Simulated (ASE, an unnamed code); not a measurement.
# ScB2(011) slab (81 atoms): cheaper and dearer calculations compared

Aim: see how far forces and energy of ScB2(011) slab (81 atoms) move when the settings change, and what each change costs. A setting counts as converged where the r.m.s. difference of forces stays under 1 % of the r.m.s. force.

Calculated with the unnamed code; Kohn-Sham DFT, PBE, PAW (set soft_2), plane waves.

Most raw output is cut from this account.

## 1. The starting structure

The cell holds 81 atoms: 27 Sc and 54 B. Its edges and angles: a = 9.450 Å, b = 14.171 Å, c = 19.031 Å, α = 90.0°, β = 90.0°, γ = 70.5°. It derives from ScB2 (P6/mmm, COD entry). P6/mmm (COD entry) ScB2 (cell 3.15, 3.15, 3.52, 90, 90, 120), (011) slab of 3 repeat layers, 3 x 3 surface cells, 14 Å of vacuum; atoms within 1.94 Å of the bottom held; every coordinate displaced by a Gaussian of 0.09 Å. Vacuum lies along c.

What the set-up can't give: Beside vacuum, support functions can miss their usual error bounds without a warning. The electron count is odd and the run has no spin polarisation.

## 2. Plane-wave single point

This run is the reference for what follows, at a cutoff of 420 eV.

The input, input.yaml:

```yaml
crystal:
  lattice:
    - [9.45, 0.0, 0.0]
    - [4.725, 13.36003, 0.0]
    - [0.0, 0.0, 19.03125]
  atoms:
    - { symbol: Sc, position: [0.97911, 0.33541, 0.38429] }
    - { symbol: B, position: [0.91489, 0.1695, 0.4066] }
    - { symbol: B, position: [0.08147, 0.13603, 0.36871] }
    - { symbol: Sc, position: [0.09784, 0.12673, 0.50068] }
    - { symbol: B, position: [0.00508, 0.30594, 0.52329] }
    - { symbol: B, position: [0.84175, 0.26584, 0.48417] }
    - { symbol: Sc, position: [0.85365, 0.2386, 0.61204] }
    - { symbol: B, position: [0.09147, 0.10278, 0.62693] }
[... 69 atom lines left out ...]
    - { symbol: B, position: [0.52454, 0.93486, 0.47565] }
    - { symbol: Sc, position: [0.53499, 0.90724, 0.60845] }
    - { symbol: B, position: [0.7588, 0.76301, 0.64272] }
    - { symbol: B, position: [0.64485, 0.72075, 0.59325] }
kpoints:
  mp_grid: { grid: [2, 1, 1] }
hamiltonian:
  xc: pbe
scf:
  occupations: { method: fermi_dirac, width: 0.025 }
output:
  forces: true
  populations: true
  dos:
    method: { smearing: { sigma: 0.08 } }
    de: 0.1
    projected: { site_lists: { B: [B], Sc: [Sc] } }
  eigenvalues: true
  write_density: true
  write_potential: true
  volumetric_format: npy
  elf: true
```

Started as:

```
$ dft run input.yaml --threads 4 --pin off --max-ram 8192MiB --backend cpu --events-out ev --progress --plain --runs-dir out
```

Elapsed: 44 s, on 4 threads of Intel Xeon 6975P-C (Granite Rapids), shared host; peak memory 5.3 GiB; 2.8 min of CPU time.

The program notes that it cut back its work space to fit the memory limit and the exchange-correlation potential is rough where the density is thin.

Read from the output:

| Property | Result |
| --- | --- |
| free energy | -66101.0392 eV |
| free energy per atom | -816.0622 eV/atom |
| SCF cycles | 11 |
| r.m.s. force component | 1.309 eV/Å |
| longest force | 4.487 eV/Å |
| Fermi energy | 1.324 eV |
| levels partly filled by over 2 per cent | 6 |
| spilling of the projection | 0.002626 |

The r.m.s. force component of 1.3 eV/Å sets the scale for the differences below.

## 3. Isolated slab (cell lengthened by the program)

Periodic images along the normal couple through the vacuum; this run cuts them off.

input.yaml, the sections that differ from step 2:

```yaml
crystal:
  lattice:
    - [9.45, 0.0, 0.0]
    - [4.725, 13.36003, 0.0]
    - [0.0, 0.0, 19.03125]
  atoms:
    [... the 81 atom lines of step 2 ...]
  periodic: [true, true, false]
output:
  forces: true
  populations: true
  dos:
    method: { smearing: { sigma: 0.15 } }
    de: 0.1
    projected: { site_lists: { B: [B], Sc: [Sc] } }
  eigenvalues: true
  write_density: true
  write_potential: true
  volumetric_format: npy
# kpoints, hamiltonian, scf: as in step 2
```

It took 1.7 min on 4 threads; peak memory 7.4 GiB.

The program notes that it cut back its work space to fit the memory limit and it set the height of the cell itself.

Forces differ from the reference by 1.2 meV/Å r.m.s., 0.095 % of their size. It took 1.7 min and 11 cycles; the reference's time can't be set against it, since the two runs asked for unlike analyses.

Read from the output:

```
free energy                             : -66101.0379 eV
free energy per atom                    : -816.0622 eV/atom
SCF cycles                              : 11
r.m.s. force component                  : 1.309 eV/Å
longest force                           : 4.487 eV/Å
Fermi energy                            : -4.421 eV
levels partly filled by over 2 per cent : 6
potential 4.5 Å over the upper face     : 4.526 eV
potential 4.5 Å under the lower face    : 4.315 eV
spilling of the projection              : 0.002626
```

Length of the force by element and coordination:

```tsv
element	coordination	atoms	mean length of the force (eV/Å)	spread	least	most
B	all	54	2.32	0.745	0.908	4.49
B	5	1	2.34	0	2.34	2.34
B	6	17	2.53	0.573	1.30	3.35
B	7	1	2.04	0	2.04	2.04
B	8	19	2.30	0.625	1.36	3.29
B	9	16	2.15	0.988	0.908	4.49
Sc	all	27	1.72	0.742	0.454	3.01
Sc	9	18	1.65	0.697	0.661	3.01
Sc	12	9	1.87	0.803	0.454	3.01
```

Löwdin charges by element and coordination (they lack the spilled electrons, 0.015 e an atom on average):

```tsv
element	coordination	atoms	mean charge (e)	spread	least	most
B	all	54	-0.440	0.0229	-0.482	-0.383
B	5	1	-0.434	0	-0.434	-0.434
B	6	17	-0.419	0.0178	-0.446	-0.383
B	7	1	-0.442	0	-0.442	-0.442
B	8	19	-0.459	0.0167	-0.482	-0.412
B	9	16	-0.439	0.0145	-0.465	-0.413
Sc	all	27	0.924	0.0473	0.842	0.986
Sc	9	18	0.952	0.03	0.882	0.986
Sc	12	9	0.868	0.0142	0.842	0.891
```

Density of states as counts of states in windows of 1 eV (from the Fermi level), total and the larger projections:

```tsv
from (eV)	to (eV)	total	B p	Sc d	B s	Sc s
-18	-12	0.0	0.0	0.0	0.0	0.0
-12	-11	1.1	0.1	0.0	0.6	0.4
-11	-10	8.5	1.4	0.3	4.9	1.7
-10	-9	14.2	3.6	1.0	7.8	1.4
-9	-8	18.5	5.8	2.3	9.4	0.7
-8	-7	10.0	3.9	1.3	4.3	0.3
-7	-6	12.8	6.4	1.5	4.3	0.2
-6	-5	16.2	9.0	2.1	4.6	0.4
-5	-4	16.0	10.5	2.0	2.3	1.0
-4	-3	30.5	21.9	4.3	2.7	1.0
-3	-2	34.6	25.8	6.1	1.1	1.0
-2	-1	40.7	25.9	12.2	1.3	0.6
-1	0	41.1	21.5	15.7	2.0	1.3
0	1	30.4	11.4	16.7	1.0	0.8
1	2	26.8	6.6	18.0	0.5	1.1
2	3	43.5	6.7	33.0	0.7	1.9
```

The stored curve holds about 244 of the 459 electrons; the rest, give or take the few that broadening carries across the Fermi level, lie in deeper levels below its range.

The levels nearest the highest filled one (over half full), pooled over k-points and spins:

```tsv
level less the highest filled one (eV)	occupation
-0.180	2.00
-0.154	2.00
-0.0942	1.98
-0.0407	1.82
-0.0226	1.66
0	1.33
0.0417	0.544
0.0495	0.429
0.0701	0.214
0.130	0.022
0.156	0.008
0.201	0.001
```

Planar average of the electrostatic potential energy along the normal, with the Fermi level as zero, after a running mean with a triangular window 4 Å wide at its base:

```tsv
height (Å)	potential energy (eV)
0.0	4.32
1.0	4.32
2.0	4.31
2.9	4.31
3.9	4.23
4.9	3.41
5.9	-0.42
6.9	-5.58
7.9	-8.02
8.8	-8.24
9.8	-8.40
10.8	-8.35
11.8	-6.69
12.8	-1.89
13.8	2.82
14.7	4.28
15.7	4.51
16.7	4.52
17.7	4.53
18.7	4.53
19.7	4.53
20.6	4.53
21.6	4.53
22.6	4.53
23.6	4.53
24.6	4.52
25.6	4.50
26.5	4.45
27.5	4.37
28.5	4.32
29.5	4.32
30.5	4.32
31.5	4.32
32.4	4.32
33.4	4.32
34.4	4.32
```

## 4. Functional r2SCAN (500 eV)

The meta-GGA r2SCAN uses the kinetic energy density as well as the density and its gradient. Besides, the cutoff goes from 420 to 500 eV.

This step: Kohn-Sham DFT, r2SCAN, PAW (set soft_2), plane waves (unnamed code).

input.yaml, the sections that differ from step 3:

```yaml
crystal:
  lattice:
    - [9.45, 0.0, 0.0]
    - [4.725, 13.36003, 0.0]
    - [0.0, 0.0, 19.03125]
  atoms:
    [... the 81 atom lines of step 2 ...]
hamiltonian:
  xc: r2scan
output:
  forces: true
  populations: true
  dos:
    method: { smearing: { sigma: 0.1 } }
    de: 0.1
    projected: { site_lists: { B: [B], Sc: [Sc] } }
  eigenvalues: true
# kpoints, scf: as in step 3
```

Wall time 1.7 min (4 threads); peak memory 7.6 GiB; 6.4 min of CPU time.

Forces differ from the reference by 54 meV/Å r.m.s., 4.2 % of their size. It took 1.7 min and 11 cycles; the reference's time can't be set against it, since the two runs asked for unlike analyses.

## 5. Accuracy high

The program's preset is set to high. The cutoff stays at 420 eV, so this doesn't test the plane-wave basis.

This step: Kohn-Sham DFT, PBE, PAW (set soft_2), plane waves (unnamed code).

input.yaml, as its differences from that of step 4:

```diff
@@ -10,3 +10,3 @@
 hamiltonian:
-  xc: r2scan
+  xc: pbe
 scf:
@@ -15,3 +15,3 @@
   forces: true
-  populations: true
+  populations: intrinsic
   dos:
@@ -21 +21,2 @@
   eigenvalues: true
+accuracy: high
```

The job ended after 53 s (4 threads; peak memory 5.4 GiB).

Forces differ from the reference by 0.001 meV/Å r.m.s., 1.0e-4 % of their size. The change had no effect here: energy, forces and cycles are those of the reference.

## 6. Support functions medium

With localised support functions most steps grow linearly with size, though the diagonalisation grows faster unless the density matrix is cut; this run measures error and cost at this size.

This step: Kohn-Sham DFT, PBE, PAW (set soft_2), localised support functions (medium) (unnamed code).

input.yaml, the sections that differ from step 5:

```yaml
scf:
  occupations: { method: fermi_dirac, width: 0.025 }
  eigensolver: { kind: { support_functions: { accuracy: medium } } }
  mixing: { beta: 0.4 }
  max_iter: 150
output:
  forces: true
# crystal, kpoints, hamiltonian: as in step 5
# accuracy: removed
```

It took 1.7 min on 4 threads; peak memory 4.2 GiB; 6.5 min of CPU time.

The program notes that the band table was not solved further than the SCF left it and it switched symmetry off.

Keys that differ from the reference: support_functions.accuracy = "medium", scf.max_iter = 150 and scf.mixing.beta = 0.4.

Forces differ from the reference by 0.67 meV/Å r.m.s., 0.051 % of their size, well within a tolerance of 1 %; the energy by -1.3 meV/atom. It took 1.7 min and 13 cycles; the reference's time can't be set against it, since the two runs asked for unlike analyses.

## 7. What each setting buys

Each row is set against the plane-wave reference (Kohn-Sham DFT, PBE, PAW (set soft_2), plane waves; r.m.s. force component 1.31 eV/Å). Energies are set beside the reference only for runs with its functional, potentials and electron count. Times are for 4 threads of Intel Xeon 6975P-C (Granite Rapids), shared host. The reference's time includes the DOS, ELF and grids, which some other runs skip.

```tsv
run	Δ force, r.m.s. (meV/Å)	share of r.m.s. force (%)	Δ energy (meV/atom)	cycles	time	host memory (GiB)
reference	-	-	-	11	44 s	5.3
isolated slab (cell lengthened by the program)	1.24	0.0947	0.0159	11	1.7 min	7.4
functional r2SCAN (500 eV)	54.5	4.16	-	11	1.7 min	7.6
accuracy high	0.001	1.0e-4	0	11	53 s	5.4
support functions medium	0.669	0.0511	-1.28	13	1.7 min	4.2
```

## 8. The reference in detail

With the settings judged, the reference run is read for its physics.

Length of the force by element:

```tsv
element	coordination	atoms	mean length of the force (eV/Å)	spread	least	most
B	all	54	2.32	0.745	0.908	4.49
Sc	all	27	1.72	0.741	0.454	3.01
```

Löwdin charges by element (they lack the spilled electrons, 0.015 e an atom on average):

```tsv
element	coordination	atoms	mean charge (e)	spread	least	most
B	all	54	-0.440	0.0229	-0.482	-0.382
Sc	all	27	0.924	0.0473	0.842	0.986
```

States in the cell by windows of 1 eV, zero at the Fermi level; the larger projections on atomic orbitals stand beside the total:

```tsv
from (eV)	to (eV)	total	B p	Sc d	B s	Sc s
-14	-12	0.0	0.0	0.0	0.0	0.0
-12	-11	1.0	0.1	0.0	0.5	0.4
-11	-10	8.4	1.3	0.3	4.8	1.7
-10	-9	14.5	3.7	1.0	7.9	1.4
-9	-8	17.7	5.5	2.2	9.0	0.7
-8	-7	10.1	3.8	1.3	4.5	0.3
-7	-6	12.4	6.2	1.5	4.3	0.2
-6	-5	16.3	8.9	2.1	4.7	0.4
-5	-4	16.5	10.7	2.1	2.4	1.1
-4	-3	29.9	21.6	4.2	2.7	1.0
-3	-2	33.4	25.0	5.7	1.1	1.0
-2	-1	41.4	26.6	12.1	1.3	0.6
-1	0	40.9	21.4	15.6	2.0	1.2
0	1	30.9	12.0	16.5	1.0	0.9
1	2	26.1	6.7	17.4	0.5	1.0
2	3	42.2	6.5	31.7	0.7	1.9
```

The curve was stored every 0.100 eV, coarse against its broadening of 0.08 eV, so these counts are rough.

The stored curve holds about 242 of the 459 electrons; the rest, give or take the few that broadening carries across the Fermi level, lie in deeper levels below its range.

The levels nearest the highest filled one (over half full), pooled over k-points and spins:

```tsv
level less the highest filled one (eV)	occupation
-0.180	2.00
-0.154	2.00
-0.0939	1.98
-0.0408	1.82
-0.0223	1.66
0	1.33
0.0415	0.547
0.0498	0.426
0.0702	0.214
0.13	0.022
0.156	0.008
0.201	0.001
```

Planar average of the electrostatic potential energy along the normal, with the Fermi level as zero, after a running mean with a triangular window 4 Å wide at its base:

```tsv
height (Å)	potential energy (eV)
0.0	4.42
0.6	4.41
1.0	4.40
1.6	4.39
2.2	4.38
2.7	4.37
3.3	4.34
3.7	4.30
4.3	4.14
4.9	3.50
5.4	2.26
5.9	-0.55
6.5	-3.89
7.0	-6.04
7.6	-7.70
8.0	-8.11
8.6	-8.21
9.2	-8.30
9.7	-8.39
10.3	-8.43
10.9	-8.35
11.3	-8.01
11.9	-6.55
12.3	-4.55
12.9	-1.22
13.5	1.84
14.0	3.33
14.6	4.21
15.2	4.43
15.6	4.46
16.2	4.47
16.7	4.46
17.2	4.45
17.8	4.44
18.3	4.43
18.9	4.42
```

Electrostatic potential energy in the cb plane at fractional x = 0.423, with atoms of B and Sc within 0.2 Å of it. With pseudopotentials it is smooth inside the atoms' cores, unlike the true potential.

Ten even steps from '0' (-39 eV) to '9' (6 eV), each cell a mean:
```
99999999988767888877888788999999999999999999
99999999998878888877887677899999999999999999
99999999998888999888888888999999999999999999
99999999973248987556789988999999999999999999
99999999960017873000588622589999999999999999
99999999986578874001588500279999999999999999
99999999999889987656889865799999999999999999
99999999987667899888999999999999999999999999
99999999886557888778888778899999999999999999
99999999988778887778887667899999999999999999
99999999999889998888988778899999999999999999
99999999985468987656789999999999999999999999
99999999950017874000478756899999999999999999
99999999984358874000477200589999999999999999
99999999999999987655788523799999999999999999
99999999998888999988999888999999999999999999
99999999987667899888998888999999999999999999
99999999988778898888888778899999999999999999
99999999998888999888998888999999999999999999
99999999974358987656789988999999999999999999
99999999850017874000478842479999999999999999
99999999985468984000478710169999999999999999
99999999999999987656789876789999999999999999
99999999998888999888998899999999999999999999
```
Columns run along c (16.0 Å, from fractional 0.16 to 1.00 of the cell; values clipped at the 3rd and 97th percentile), rows up along b (14.2 Å). Atoms in or near the plane, at fractional coordinates: B at (0.37, 0.14), Sc at (0.51, 0.12), B at (0.64, 0.10), B at (0.37, 0.47), Sc at (0.51, 0.45), B at (0.63, 0.42), B at (0.37, 0.81), Sc at (0.50, 0.78), B at (0.63, 0.77).

ELF in the cb plane at fractional x = 0.423, with atoms of B and Sc within 0.2 Å of it. It is the smooth field of the valence electrons, not physical close to the nuclei.

Ten even steps from '0' (0.00) to '9' (0.91), each cell a mean:
```
00000000000000011136898653211111000000000000
00000000000111111124788762111001100000000000
00000000001356666432345552112345542100000000
00000000013465456631134212468999975210000000
00000000135675203521665732565699975310000000
00000000247899977521666732541147753100000000
00000000136887754321133212677766431000000000
00000000012221222125665323456654210000000000
00000000000000243126899742111111100000000000
00000000000000111135799852122100000000000000
00000000001235555432355531111223210000000000
00000000012456566531133212467788752100000000
00000000124664103521665742677899753100000000
00000000246888755521664742521267642100000000
00000000246899875421134214765565421000000000
00000000013443221113443223567664210000000000
00000000000000121125788642111111000000000000
00000000000111111124689862111001100000000000
00000000012345666533345552112356653100000000
00000000123565567741133211357999986410000000
00000000135775103531665741465689986410000000
00000001257899876521565741452137764210000000
00000000247899875321133213577666532100000000
00000000013443211135654334555554210000000000
```
Columns run along c (16.0 Å, from fractional 0.09 to 0.93 of the cell), rows up along b (14.2 Å). Atoms in or near the plane, at fractional coordinates: B at (0.37, 0.14), Sc at (0.51, 0.12), B at (0.64, 0.10), B at (0.37, 0.47), Sc at (0.51, 0.45), B at (0.63, 0.42), B at (0.37, 0.81), Sc at (0.50, 0.78), B at (0.63, 0.77).

Mean Löwdin charges: B -0.44, Sc +0.92 e. The potential slopes across the vacuum by 0.019 eV/Å: the slab bears a dipole, and with periodic images along the normal there is no flat vacuum level to read.

## 9. Structure statistics

Bonds and neighbours are counted at the geometry of the runs.

Normalised to the volume that the atoms fill. g(r), total and by pair (bins of 0.2 Å):

```tsv
r (Å)	total	B-B	B-Sc	Sc-Sc
1.50	0.09	0.20	0.00	0.00
1.70	1.03	2.33	0.00	0.00
1.90	1.14	2.58	0.00	0.00
2.10	0.19	0.43	0.00	0.00
2.30	0.66	0.00	1.49	0.00
2.50	2.87	0.00	6.44	0.00
2.70	1.22	0.03	2.70	0.00
2.90	0.35	0.38	0.09	1.27
3.10	1.06	1.59	0.00	3.17
3.30	0.83	1.37	0.00	1.99
3.50	0.47	0.77	0.00	1.17
3.70	0.48	0.86	0.13	0.38
3.90	1.09	1.12	1.34	0.00
4.10	1.06	0.58	1.79	0.00
4.30	0.21	0.07	0.39	0.00
4.50	0.29	0.48	0.00	0.64
4.70	1.13	1.79	0.01	2.99
4.90	1.17	1.68	0.63	1.29
5.10	1.23	0.58	2.18	0.04
5.30	0.71	0.41	1.03	0.64
5.50	0.55	0.44	0.64	0.65
5.70	0.41	0.25	0.61	0.22
5.90	0.32	0.66	0.06	0.00
6.10	0.30	0.58	0.03	0.30
6.30	0.61	0.64	0.44	1.21
6.50	0.87	0.98	0.58	1.58
6.70	0.60	0.37	0.92	0.23
6.90	0.45	0.05	0.94	0.06
```

Bonds by pair of elements; cutoffs follow the first minimum of g(r), held within bounds set by covalent radii, and pairs that aren't listed don't count as bonded:

```tsv
pair A-B	cutoff (Å)	bonds	mean length (Å)	spread (Å)	shortest (Å)	B about A	A about B
B-B	2.05	70	1.82	0.118	1.58	2.59	2.59
B-Sc	3.18	270	2.54	0.117	2.22	5	10
```

The cutoff for B-B falls short of the minimum of g(r), so counts run low and odd coordinations can be artefacts.

How many atoms have how many bonded neighbours:

```tsv
element	mean	5	6	7	8	9	12
B	7.59	1	17	1	19	16	0
Sc	10	0	0	0	0	18	9
```

Bond length by coordination (bonds to H left out):

```tsv
element	coordination	atoms	mean bond length (Å)
B	5	1	2.43
B	6	17	2.30
B	7	1	2.31
B	8	19	2.28
B	9	16	2.30
Sc	9	18	2.54
Sc	12	9	2.54
```

For some of the pairs, g(r) has its first main peak near 1.82 Å (B-B), 2.53 Å (B-Sc) and 3.09 Å (Sc-Sc).

A closer look about B59, which bears the longest force among the free atoms: 10 atoms, nearest first, numbered in the order of the input, with positions taken from that point.

```tsv
atom	x	y	z	distance (Å)	bonds	Löwdin charge (e)	Fx	Fy	Fz (eV/Å)
B59	0.00	0.00	0.00	0.00	9	-0.46	-3.36	2.95	0.37
B24	1.36	-0.36	-0.78	1.61	9	-0.43	2.14	-0.79	-1.30
B81	0.03	1.26	1.34	1.84	7	-0.44	-1.91	0.02	0.72
B60	-1.85	-0.42	-0.75	2.04	9	-0.44	2.70	-0.35	-1.18
Sc58	-0.16	-2.18	-0.43	2.23	12	0.85	-0.20	-2.69	-0.51
Sc25	1.47	-0.74	1.62	2.31	9	0.88	-0.37	0.38	2.51
Sc61	-1.75	-0.73	1.69	2.54	9	0.97	0.53	0.34	0.96
Sc55	-0.20	0.58	-2.50	2.57	9	0.93	0.66	-1.51	-1.21
Sc67	-1.59	2.08	-0.37	2.64	12	0.88	-1.34	0.08	0.07
Sc76	1.46	2.16	-0.50	2.65	12	0.84	-0.17	0.25	0.34
```

The column of bonds counts only the pairs B-B within 2.05 Å, B-Sc within 3.18 Å; other neighbours, such as metal atoms beside each other in a compound, aren't counted, and periodic images can show an atom twice.

## 10. What came out

```
free energy per atom        : -816.0622 eV/atom
r.m.s. force component      : 1.309 eV/Å
wall time of the 5 DFT runs : 6.7 min
```

In words: Tightening the reference moves its forces by 0.095 % with cutting off the images along the normal and 1.0e-4 % with the preset high at the same cutoff, within the tolerance. No finished run tests a higher cutoff or a denser k-mesh on its own, so convergence there is open, and in a cell without a clear gap sampling can be the largest error. Of the other numerical variants, support functions medium (0.051 %) stays within 1 % of the reference. Accuracy high had no effect here: forces stay within 0.002 meV/Å and the energy within 0.002 meV/atom. The change to functional r2SCAN (500 eV) moves the forces by 54 meV/Å r.m.s. (4.2 %). At 81 atoms the run with support functions medium takes roughly 2.3 times the time of plane waves (whose run also made extra analyses, so the like-for-like ratio is larger), in 13 SCF cycles against 11. Differences between support functions and plane waves include what basis error the plane-wave run still has.

In the run with isolated slab (cell lengthened by the program): the potential stands 4.53 eV above the Fermi level over the upper face and 4.32 eV under the lower one: the slab bears a dipole, and each value reads the work function of its face. In the reference run: 6 levels are partly filled, by over 2 % (on the run's k-points): no clear gap opens at this level.

What to keep in mind: The geometry was built by rule, was displaced at random and isn't relaxed at this level: its force components are 1.3 eV/Å r.m.s. The slab bears a dipole and has periodic images along its normal, so a spurious field crosses the vacuum.

[Logs are printed without paths, hosts, clocks, repeated set-up lines and the standing remarks that a program may print on its own settings, such as how far it seeks lower states.]

[Hosts, paths, dates, database ids (printed as entryN), source tags and the programs' standing remarks are cut or masked in the printed files.]
